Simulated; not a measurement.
System: GaS (layers cut from the bulk crystal).

The cell holds 8 atoms: 4 S and 4 Ga. Its edges and angles: a = 3.546 Å, b = 3.546 Å, c = 47.400 Å, α = 90.0°, β = 90.0°, γ = 120.0°. It derives from GaS. Regions: layer 1, 4 atoms (2 S and 2 Ga); layer 2, 4 atoms (2 S and 2 Ga). Vacuum lies along c.

```xyz
8
Lattice="3.5464 0.0000 0.0000 -1.7732 3.0713 0.0000 0.0000 0.0000 47.4000" Properties=species:S:1:pos:R:3
S     2.2801    0.7311   17.6452
Ga   -1.2663    2.7786   18.7372
Ga   -1.2663    2.7786   21.1558
S     0.5069    1.7549   22.2436
S    -1.2663    2.7786   25.1564
Ga    0.5069    1.7549   26.2442
Ga    0.5069    1.7549   28.6628
S     2.2801    0.7311   29.7548
```

The structure was relaxed with PBEsol-D3(BJ). At the settings of the band run the largest force is still 0.06 eV/Å. The runs that relaxed it are not among those shown.

Gaps computed with an electronic-structure code without a self-energy: PBEsol 2.03 eV and HSE06 2.85 eV.

Question: Estimate the G0W0@PBEsol gap with 6×6×1 mesh, 414 empty bands, screening to 50 eV, PAW set soft_1 files.

About 3.00 eV: on its mesh the run moves the gap from 2.06 eV by +0.97 eV, and the mesh misses the edges by 0.03 eV. Among the scalar-relativistic levels given, HSE06 is nearest (−0.15 eV). Bands and cutoff are finite, so the gap is not at the basis limit. The miss can reach some tenths of an eV and take either sign; the mesh is an error of its own. The mesh in the plane is coarse for a sheet; gap and any exciton binding can still move on denser ones. The many-body steps are scalar-relativistic: spin-orbit coupling is not in them.

Wall times of the underlying runs (GaS, 8 atoms, k-mesh 6×6×1, cutoff 420 eV), all on 4 threads of Arm Neoverse V2, shared host:

| run | level | empty bands | screening cutoff | frequencies | wall time |
| --- | --- | --- | --- | --- | --- |
| SCF and bands | PBEsol | – | – | – | 9.7 s |
| G0W0 | PBEsol | 414 | 50 eV | contour deformation | 4.2 min |
| SCF and bands | HSE06 | – | – | – | 3.6 min |

[Paths, hosts, dates, memory and timing lines, banners, echoed tables and standing remarks are left out of the program output.]

[Logs are printed without paths, hosts, clocks, repeated set-up lines and the standing remarks that a program may print on its own settings, such as how far it seeks lower states.]

[Runs of the session that timed out or met a known fault of the program may be left out.]

[Cells called generated may have been cut or substituted from an entry of the Crystallography Open Database or the Materials Project.]

[Hosts, paths, dates, database ids (printed as entryN), source tags and the programs' standing remarks are cut or masked in the printed files.]
